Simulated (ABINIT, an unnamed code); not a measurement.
# Quasiparticle gap of KIO3 (R3) in ABINIT, part 2 of 3

Wanted: ground state, empty states, screening and self-energy for KIO3 (R3).

ABINIT 10.8.3; PBEsol and many-body steps on it, plane waves. Known limits of the many-body steps: not at the basis limit; no spin-orbit coupling; coarse k mesh.

So far. Step 2 (Ground state): The gap is direct, at (0.500, 0.500, 0.500).

## 3. Bands along the symmetry lines

Level of this step: DFT, PBEsol, plane waves, norm-conserving pseudopotentials (ABINIT).

Levels along a band path, at the cheap level, show where the edges lie and whether the meshes to come will hold them.

Contents of run.abi:

```
acell 3*1.0 Angstrom
rprim 
  3.155098949409 1.821597227778 2.678999402088
  -3.155098949409 1.821597227778 2.678999402088
  0.000000000000 -3.643194455506 2.678999402123
ntypat 3
znucl 19 53 8
natom 5
typat 1 2 3 3 3
xred 
  0.505789000000 0.505789000000 0.505789000000
  0.004742000000 0.004742000000 0.004742000000
  0.599984000000 0.035378000000 0.057337000000
  0.035378000000 0.057337000000 0.599984000000
  0.057337000000 0.599984000000 0.035378000000
pp_dirpath "pseudos"
pseudos "K.upf, I.upf, O.upf"
ecut 36
iscf -2
irdden 1
kptopt 0
nkpt 59
kpt 
  0.00000000 0.00000000 0.00000000
  0.06250000 0.06250000 0.06250000
  0.12500000 0.12500000 0.12500000
  0.18750000 0.18750000 0.18750000
  0.25000000 0.25000000 0.25000000
  0.31250000 0.31250000 0.31250000
  0.37500000 0.37500000 0.37500000
  0.43750000 0.43750000 0.43750000
  0.50000000 0.50000000 0.50000000
  0.50313851 0.49686149 0.50000000
  0.50627702 0.49372298 0.50000000
  0.50941553 0.49058447 0.50000000
  0.51255404 0.48744596 0.50000000
  0.51569255 0.48430745 0.50000000
  0.51883106 0.48116894 0.50000000
  0.52196957 0.47803043 0.50000000
  0.52510808 0.47489192 0.50000000
  0.50000000 -0.47489192 0.47489192
  0.50000000 -0.41553043 0.41553043
  0.50000000 -0.35616894 0.35616894
  0.50000000 -0.29680745 0.29680745
  0.50000000 -0.23744596 0.23744596
  0.50000000 -0.17808447 0.17808447
  0.50000000 -0.11872298 0.11872298
  0.50000000 -0.05936149 0.05936149
  0.50000000 0.00000000 0.00000000
  0.43750000 0.00000000 0.00000000
  0.37500000 0.00000000 0.00000000
  0.31250000 0.00000000 0.00000000
  0.25000000 0.00000000 0.00000000
  0.18750000 0.00000000 0.00000000
  0.12500000 0.00000000 0.00000000
  0.06250000 0.00000000 0.00000000
  0.00000000 0.00000000 0.00000000
  0.06093075 -0.06093075 0.00000000
  0.12186149 -0.12186149 0.00000000
  0.18279223 -0.18279223 0.00000000
  0.24372298 -0.24372298 0.00000000
  0.30465372 -0.30465372 0.00000000
  0.36558447 -0.36558447 0.00000000
  0.42651522 -0.42651522 0.00000000
  0.48744596 -0.48744596 -0.00000000
  0.51255404 0.00000000 0.48744596
  0.51098478 0.00000000 0.48901522
  0.50941553 0.00000000 0.49058447
  0.50784628 0.00000000 0.49215372
  0.50627702 0.00000000 0.49372298
  0.50470777 0.00000000 0.49529224
  0.50313851 0.00000000 0.49686149
  0.50156926 0.00000000 0.49843075
  0.50000000 0.00000000 0.50000000
  0.43750000 0.00000000 0.43750000
  0.37500000 0.00000000 0.37500000
  0.31250000 0.00000000 0.31250000
  0.25000000 0.00000000 0.25000000
  0.18750000 0.00000000 0.18750000
  0.12500000 0.00000000 0.12500000
  0.06250000 0.00000000 0.06250000
  0.00000000 0.00000000 0.00000000
istwfk *1
nband 24
nbdbuf 2
tolwfr 1e-08
nstep 40
prtwf 0
prtvol 0
indata_prefix "in"
outdata_prefix "out"
tmpdata_prefix "tmp"
```

Launch:

```
> OMP_NUM_THREADS=1 mpirun -n 4 abinit run.abi > log
```

Numbers of over 12 decimals in the logs are rounded to 6 here.

Log:

```text
.Version 10.8.3 of ABINIT. v10.8.2 released Aug 2026.

 Symmetries : space group R3 (#146); Bravais hR (rhombohedral)
[... echo of the input left out ...]
== DATASET  1 ==================================================================
-   mpi_nproc: 4, omp_nthreads: 1 (-1 if OMP is not activated)

--- !DatasetInfo
iteration_state: {dtset: 1, }
dimensions: {natom: 5, nkpt: 59, mband: 24, nsppol: 1, nspinor: 1, nspden: 1, mpw: 6466, }
cutoff_energies: {ecut:  36.0, pawecutdg:  -1.0, }
electrons: {nelect:   3.40000000E+01, charge:   0.00000000E+00, occopt:   1.00000000E+00, tsmear:   1.00000000E-02, }

 Real(R)+Recip(G) space primitive vectors, cartesian coordinates (Bohr,Bohr^-1):
 R(1)=  5.9622729  3.4423199  5.0625752  G(1)=  0.0838606  0.0484170  0.0658426
 R(2)= -5.9622729  3.4423199  5.0625752  G(2)= -0.0838606  0.0484170  0.0658426
 R(3)=  0.0000000 -6.8846397  5.0625752  G(3)=  0.0000000 -0.0968339  0.0658426
 Unit cell volume ucvol=  6.2342729E+02 bohr^3
 Angles (23,13,12)=  8.84851769E+01  8.84851769E+01  8.84851769E+01 degrees

 getcut: wavevector=  0.0000  0.0000  0.0000  ngfft=  48  48  48
         ecut(hartree)=     36.000   => boxcut(ratio)=   2.08007

--- Pseudopotential description ------------------------------------------------
- K Generated using ONCVPSP code by D. R. Hamann
- 19.00000   9.00000  180301                  znucl, zion, pspdat
12 -116133 2 -1 2250                          pspcod,pspxc,lmax,lloc,mmax
     nproj     2     2     2
  pspatm : epsatm=    8.32504554
         --- l  ekb(1:nproj) -->
             0   10.921326    0.816676
             1    4.431000    0.560368
             2   -3.384038   -1.043186
 pspatm: atomic psp has been read  and splines computed

- I Generated using ONCVPSP code by D. R. Hamann
- 53.00000   7.00000  180301                  znucl, zion, pspdat
12 -116133 2 -1 1182                          pspcod,pspxc,lmax,lloc,mmax
     nproj     2     2     2
  pspatm : epsatm=   18.14238455
         --- l  ekb(1:nproj) -->
[...]
pspatm: atomic psp has been read  and splines computed

- O Generated using ONCVPSP code by D. R. Hamann
-  8.00000   6.00000  180301                  znucl, zion, pspdat
12 -116133 2 -1 936                           pspcod,pspxc,lmax,lloc,mmax
     nproj     2     2     1
  pspatm : epsatm=    6.22910120
         --- l  ekb(1:nproj) -->
[...]
2   -1.335834
 pspatm: atomic psp has been read  and splines computed

--------------------------------------------------------------------------------

================================================================================
 prteigrs : about to open file out_EIG
 Non-SCF case, kpt    1 (  0.00000  0.00000  0.00000), residuals and eigenvalues=
  3.74E-09  6.38E-09  6.66E-09  8.27E-09  6.73E-09  3.28E-09  5.00E-09  4.95E-09
[...]
Non-SCF case, kpt   58 (  0.06250  0.00000  0.06250), residuals and eigenvalues=
[...]
Non-SCF case, kpt   59 (  0.00000  0.00000  0.00000), residuals and eigenvalues=
[...]
1.2361E-02  2.2161E-02  2.2519E-02  2.2519E-02  3.1971E-02  2.5146E-01
  3.0771E-01  3.0771E-01  3.2727E-01  3.4716E-01  3.4716E-01  3.9880E-01

--- !ResultsGS
iteration_state: {dtset: 1, }
comment   : Summary of ground state results
lattice_vectors:
- [  5.9622729,   3.4423199,   5.0625752, ]
- [ -5.9622729,   3.4423199,   5.0625752, ]
- [  0.0000000,  -6.8846397,   5.0625752, ]
lattice_lengths: [   8.54564,    8.54564,    8.54564, ]
lattice_angles: [ 88.485,  88.485,  88.485, ] # degrees, (23, 13, 12)
lattice_volume:   6.2342729E+02
convergence: {deltae:  0.000E+00, res2:  0.000E+00, residm:  9.983E-09, diffor:  0.000E+00, }
etotal    :  -9.23210202E+01
entropy   :   0.00000000E+00
fermie    :   7.03256829E-02
cartesian_stress_tensor: null
pressure_GPa: null
xred      :
- [  5.0579E-01,   5.0579E-01,   5.0579E-01,  K]
- [  4.7420E-03,   4.7420E-03,   4.7420E-03,  I]
- [  5.9998E-01,   3.5378E-02,   5.7337E-02,  O]
- [  3.5378E-02,   5.7337E-02,   5.9998E-01,  O]
- [  5.7337E-02,   5.9998E-01,   3.5378E-02,  O]
cartesian_forces: null
force_length_stats: {min: null, max: null, mean: null, }

 Integrated electronic density in atomic spheres:
 ------------------------------------------------
 Atom  Sphere_radius  Integrated_density
[...]
================================================================================

 ----iterations are completed or convergence reached----

 Mean square residual over all n,k,spin=   66.450E-10; max=  99.832E-10
 reduced coordinates (array xred) for    5 atoms
[...]
0.035378000000      0.057337000000      0.599984000000
       0.057337000000      0.599984000000      0.035378000000

 cartesian coordinates (angstrom) at end:
    1      0.000000     2.529e-11     4.065025
    2     -0.000000     2.4e-13     0.038111
    3      1.781388     0.948484     1.855740
    4     -0.069283    -2.016969     1.855740
    5     -1.712105     1.068485     1.855740
 length scales=  1.889726125908  1.889726125908  1.889726125908 bohr
              =  1.000000000000  1.000000000000  1.000000000000 angstroms
 prteigrs : about to open file out_EIG
 Eigenvalues (hartree) for nkpt=  59  k points:
 kpt#   1, nband= 24, wtk=  1.00000, kpt=  0.0000  0.0000  0.0000 (reduced coord)
[...]
kpt#   2, nband= 24, wtk=  1.00000, kpt=  0.0625  0.0625  0.0625 (reduced coord)
[...]
kpt#   3, nband= 24, wtk=  1.00000, kpt=  0.1250  0.1250  0.1250 (reduced coord)
[...]
kpt#  58, nband= 24, wtk=  1.00000, kpt=  0.0625  0.0000  0.0625 (reduced coord)
[...]
kpt#  59, nband= 24, wtk=  1.00000, kpt=  0.0000  0.0000  0.0000 (reduced coord)
[...]
-0.15651   -0.15651   -0.14885    0.01236    0.01236    0.02216    0.02252    0.02252
   0.03197    0.25146    0.30771    0.30771    0.32727    0.34716    0.34716    0.39880

== END DATASET(S) ==============================================================
================================================================================

 -outvars: echo values of variables after computation  --------
            nband          24
             nkpt          59
          spgroup         146
 [... the other variables as echoed above ...]

 Calculation completed.
```

This step gave:

| Quantity | Value |
| --- | --- |
| gap | 2.457 eV |
| k of the valence top | 0.5, 0.5, 0.5 |
| k of the conduction bottom | 0.5, 0.5, 0.5 |
| least direct gap | 2.457 eV |

The gap is 2.457 eV, as in the run before at this level.

The electronic bands at the labelled points (eV, zero at the top of the highest filled band):

| point | band 14 | band 15 | band 16 | band 17 | band 18 | band 19 | band 20 | band 21 |
| --- | --- | --- | --- | --- | --- | --- | --- | --- |
| Γ | -1.31 | -1.30 | -1.30 | -1.04 | 4.93 | 6.46 | 6.46 | 6.99 |
| halfway | -1.16 | -1.16 | -1.14 | -0.77 | 4.28 | 4.67 | 5.03 | 7.24 |
| T | -0.92 | -0.92 | -0.60 | 0.00 | 2.46 | 2.46 | 3.75 | 8.03 |
| halfway | -0.92 | -0.92 | -0.60 | 0.00 | 2.46 | 2.46 | 3.75 | 8.03 |
| H2 | -0.94 | -0.92 | -0.60 | -0.01 | 2.47 | 2.48 | 3.77 | 8.03 |
| jump to H0 | -0.94 | -0.92 | -0.60 | -0.01 | 2.47 | 2.48 | 3.77 | 8.03 |
| halfway | -1.53 | -1.19 | -0.84 | -0.55 | 3.33 | 4.49 | 5.30 | 7.73 |
| L | -1.47 | -1.34 | -1.14 | -1.06 | 3.92 | 6.08 | 6.24 | 7.23 |
| halfway | -1.48 | -1.32 | -1.14 | -1.05 | 5.04 | 5.78 | 6.25 | 6.96 |
| Γ | -1.31 | -1.30 | -1.30 | -1.04 | 4.93 | 6.46 | 6.46 | 6.99 |
| halfway | -1.59 | -1.31 | -1.06 | -0.85 | 4.85 | 5.33 | 6.09 | 6.93 |
| S0 | -1.40 | -1.36 | -0.70 | -0.53 | 3.10 | 3.74 | 5.93 | 7.91 |
| jump to S2 | -1.40 | -1.36 | -0.70 | -0.53 | 3.10 | 3.74 | 5.93 | 7.91 |
| halfway | -1.40 | -1.36 | -0.70 | -0.53 | 3.10 | 3.73 | 5.93 | 7.91 |
| F | -1.40 | -1.36 | -0.70 | -0.53 | 3.10 | 3.73 | 5.93 | 7.91 |
| halfway | -1.55 | -1.26 | -1.07 | -0.90 | 4.72 | 5.05 | 6.01 | 7.00 |
| Γ | -1.31 | -1.30 | -1.30 | -1.04 | 4.93 | 6.46 | 6.46 | 6.99 |

## 4. Empty states on the mesh, 2×2×2 mesh, 183 bands

The sums over transitions need many empty states on a uniform mesh; this step solves for them.

Contents of run.abi:

```
acell 3*1.0 Angstrom
rprim 
  3.155098949409 1.821597227778 2.678999402088
  -3.155098949409 1.821597227778 2.678999402088
  0.000000000000 -3.643194455506 2.678999402123
ntypat 3
znucl 19 53 8
natom 5
typat 1 2 3 3 3
xred 
  0.505789000000 0.505789000000 0.505789000000
  0.004742000000 0.004742000000 0.004742000000
  0.599984000000 0.035378000000 0.057337000000
  0.035378000000 0.057337000000 0.599984000000
  0.057337000000 0.599984000000 0.035378000000
pp_dirpath "pseudos"
pseudos "K.upf, I.upf, O.upf"
ecut 36
ngkpt 2 2 2
nshiftk 1
shiftk 0 0 0
kptopt 1
chksymbreak 0
iscf -2
irdden 1
istwfk *1
nband 183
nbdbuf 16
tolwfr 1e-09
nstep 60
prtvol 0
indata_prefix "in"
outdata_prefix "out"
tmpdata_prefix "tmp"
```

Log:

```text
.Version 10.8.3 of ABINIT. v10.8.2 released Aug 2026.

 Symmetries : space group R3 (#146); Bravais hR (rhombohedral)
[... echo of the input left out ...]
== DATASET  1 ==================================================================
-   mpi_nproc: 4, omp_nthreads: 1 (-1 if OMP is not activated)

--- !DatasetInfo
iteration_state: {dtset: 1, }
dimensions: {natom: 5, nkpt: 4, mband: 183, nsppol: 1, nspinor: 1, nspden: 1, mpw: 6433, }
cutoff_energies: {ecut:  36.0, pawecutdg:  -1.0, }
electrons: {nelect:   3.40000000E+01, charge:   0.00000000E+00, occopt:   1.00000000E+00, tsmear:   1.00000000E-02, }

 Real(R)+Recip(G) space primitive vectors, cartesian coordinates (Bohr,Bohr^-1):
 R(1)=  5.9622729  3.4423199  5.0625752  G(1)=  0.0838606  0.0484170  0.0658426
 R(2)= -5.9622729  3.4423199  5.0625752  G(2)= -0.0838606  0.0484170  0.0658426
 R(3)=  0.0000000 -6.8846397  5.0625752  G(3)=  0.0000000 -0.0968339  0.0658426
 Unit cell volume ucvol=  6.2342729E+02 bohr^3
 Angles (23,13,12)=  8.84851769E+01  8.84851769E+01  8.84851769E+01 degrees

 getcut: wavevector=  0.0000  0.0000  0.0000  ngfft=  48  48  48
         ecut(hartree)=     36.000   => boxcut(ratio)=   2.08007

--- Pseudopotential description ------------------------------------------------
- K Generated using ONCVPSP code by D. R. Hamann
- 19.00000   9.00000  180301                  znucl, zion, pspdat
12 -116133 2 -1 2250                          pspcod,pspxc,lmax,lloc,mmax
     nproj     2     2     2
  pspatm : epsatm=    8.32504554
         --- l  ekb(1:nproj) -->
             0   10.921326    0.816676
             1    4.431000    0.560368
             2   -3.384038   -1.043186
 pspatm: atomic psp has been read  and splines computed

- I Generated using ONCVPSP code by D. R. Hamann
- 53.00000   7.00000  180301                  znucl, zion, pspdat
12 -116133 2 -1 1182                          pspcod,pspxc,lmax,lloc,mmax
     nproj     2     2     2
  pspatm : epsatm=   18.14238455
         --- l  ekb(1:nproj) -->
[...]
pspatm: atomic psp has been read  and splines computed

- O Generated using ONCVPSP code by D. R. Hamann
-  8.00000   6.00000  180301                  znucl, zion, pspdat
12 -116133 2 -1 936                           pspcod,pspxc,lmax,lloc,mmax
     nproj     2     2     1
  pspatm : epsatm=    6.22910120
         --- l  ekb(1:nproj) -->
[...]
2   -1.335834
 pspatm: atomic psp has been read  and splines computed

--------------------------------------------------------------------------------

================================================================================
 prteigrs : about to open file out_EIG
 Non-SCF case, kpt    1 (  0.00000  0.00000  0.00000), residuals and eigenvalues=
  2.15E-10  1.33E-10  1.78E-10  4.50E-10  5.24E-10  4.77E-10  7.38E-10  1.62E-10
  2.31E-10  6.14E-10  6.38E-10  3.77E-10  5.27E-10  7.67E-10  3.60E-10  7.05E-10
  5.60E-10  4.31E-10  2.75E-10  2.69E-10  3.66E-10  6.84E-10  8.25E-10  4.93E-10
[...]
1.31E-06  4.29E-06  1.41E-06  7.13E-05  1.62E-05  1.72E-04  1.17E-04
 -9.5836E-01 -6.6457E-01 -5.5324E-01 -5.5324E-01 -3.5395E-01 -3.5329E-01
 -3.5329E-01 -2.8117E-01 -1.5651E-01 -1.5651E-01 -1.4885E-01  1.2361E-02
  1.2361E-02  2.2161E-02  2.2519E-02  2.2519E-02  3.1971E-02  2.5146E-01
[...]
2.7774E+00  2.8071E+00  2.8505E+00  2.8505E+00  2.8557E+00  2.8604E+00
  2.8604E+00  2.8965E+00  2.9024E+00  2.9024E+00  2.9127E+00  2.9128E+00
[...]
prteigrs : prtvol=0 or 1, do not print more k-points.

--- !ResultsGS
iteration_state: {dtset: 1, }
comment   : Summary of ground state results
lattice_vectors:
- [  5.9622729,   3.4423199,   5.0625752, ]
- [ -5.9622729,   3.4423199,   5.0625752, ]
- [  0.0000000,  -6.8846397,   5.0625752, ]
lattice_lengths: [   8.54564,    8.54564,    8.54564, ]
lattice_angles: [ 88.485,  88.485,  88.485, ] # degrees, (23, 13, 12)
lattice_volume:   6.2342729E+02
convergence: {deltae:  0.000E+00, res2:  0.000E+00, residm:  9.831E-10, diffor:  0.000E+00, }
etotal    :  -9.23210202E+01
entropy   :   0.00000000E+00
fermie    :   7.03256829E-02
cartesian_stress_tensor: null
pressure_GPa: null
xred      :
- [  5.0579E-01,   5.0579E-01,   5.0579E-01,  K]
- [  4.7420E-03,   4.7420E-03,   4.7420E-03,  I]
- [  5.9998E-01,   3.5378E-02,   5.7337E-02,  O]
- [  3.5378E-02,   5.7337E-02,   5.9998E-01,  O]
- [  5.7337E-02,   5.9998E-01,   3.5378E-02,  O]
cartesian_forces: null
force_length_stats: {min: null, max: null, mean: null, }

 Integrated electronic density in atomic spheres:
 ------------------------------------------------
 Atom  Sphere_radius  Integrated_density
[...]
================================================================================

 ----iterations are completed or convergence reached----

 Mean square residual over all n,k,spin=   39.184E-11; max=  98.315E-11
 reduced coordinates (array xred) for    5 atoms
[...]
0.035378000000      0.057337000000      0.599984000000
       0.057337000000      0.599984000000      0.035378000000

 cartesian coordinates (angstrom) at end:
    1      0.000000     2.529e-11     4.065025
    2     -0.000000     2.4e-13     0.038111
    3      1.781388     0.948484     1.855740
    4     -0.069283    -2.016969     1.855740
    5     -1.712105     1.068485     1.855740
 length scales=  1.889726125908  1.889726125908  1.889726125908 bohr
              =  1.000000000000  1.000000000000  1.000000000000 angstroms
 prteigrs : about to open file out_EIG
 Eigenvalues (hartree) for nkpt=   4  k points:
 kpt#   1, nband=183, wtk=  0.12500, kpt=  0.0000  0.0000  0.0000 (reduced coord)
[...]
2.69963    2.71521    2.72294    2.72294    2.73724    2.73724    2.74827    2.75304
   2.77736    2.80709    2.85055    2.85055    2.85569    2.86044    2.86044    2.89647
   2.90239    2.90239    2.91273    2.91284    2.92340    2.95573    2.96758
 prteigrs : prtvol=0 or 1, do not print more k-points.

== END DATASET(S) ==============================================================
================================================================================

 -outvars: echo values of variables after computation  --------
            nband         183
             nkpt           4
          spgroup         146
 [... the other variables as echoed above ...]

 Calculation completed.
```

Numbers from this step:

| Property | Result |
| --- | --- |
| gap | 2.457 eV |
| k of the valence top | 0.5, 0.5, 0.5 |
| k of the conduction bottom | 0.5, 0.5, 0.5 |
| least direct gap | 2.457 eV |
| k points computed | 4 |
| lowest point of the top converged band, above the valence top | 72.8705 eV |

On this mesh the gap is 2.457 eV.

(Part 2 of 3 ends here.)

[Paths, hosts, dates, memory and timing lines, banners, echoed tables and standing remarks are left out of the program output.]

[Logs are printed without paths, hosts, clocks, repeated set-up lines and the standing remarks that a program may print on its own settings, such as how far it seeks lower states.]

[Runs of the session that timed out or met a known fault of the program may be left out.]

[Hosts, paths, dates, database ids (printed as entryN), source tags and the programs' standing remarks are cut or masked in the printed files.]

[G0W0 gaps are taken among the corrected bands and points alone; a level outside them can change the order at an edge.]

[Where the unnamed code stands beside ABINIT at settings called matched, ABINIT's density can come from a denser mesh and the files from another edition; pairs whose starting gaps differed by over 0.03 eV were left out, so agreement reads better than it is.]
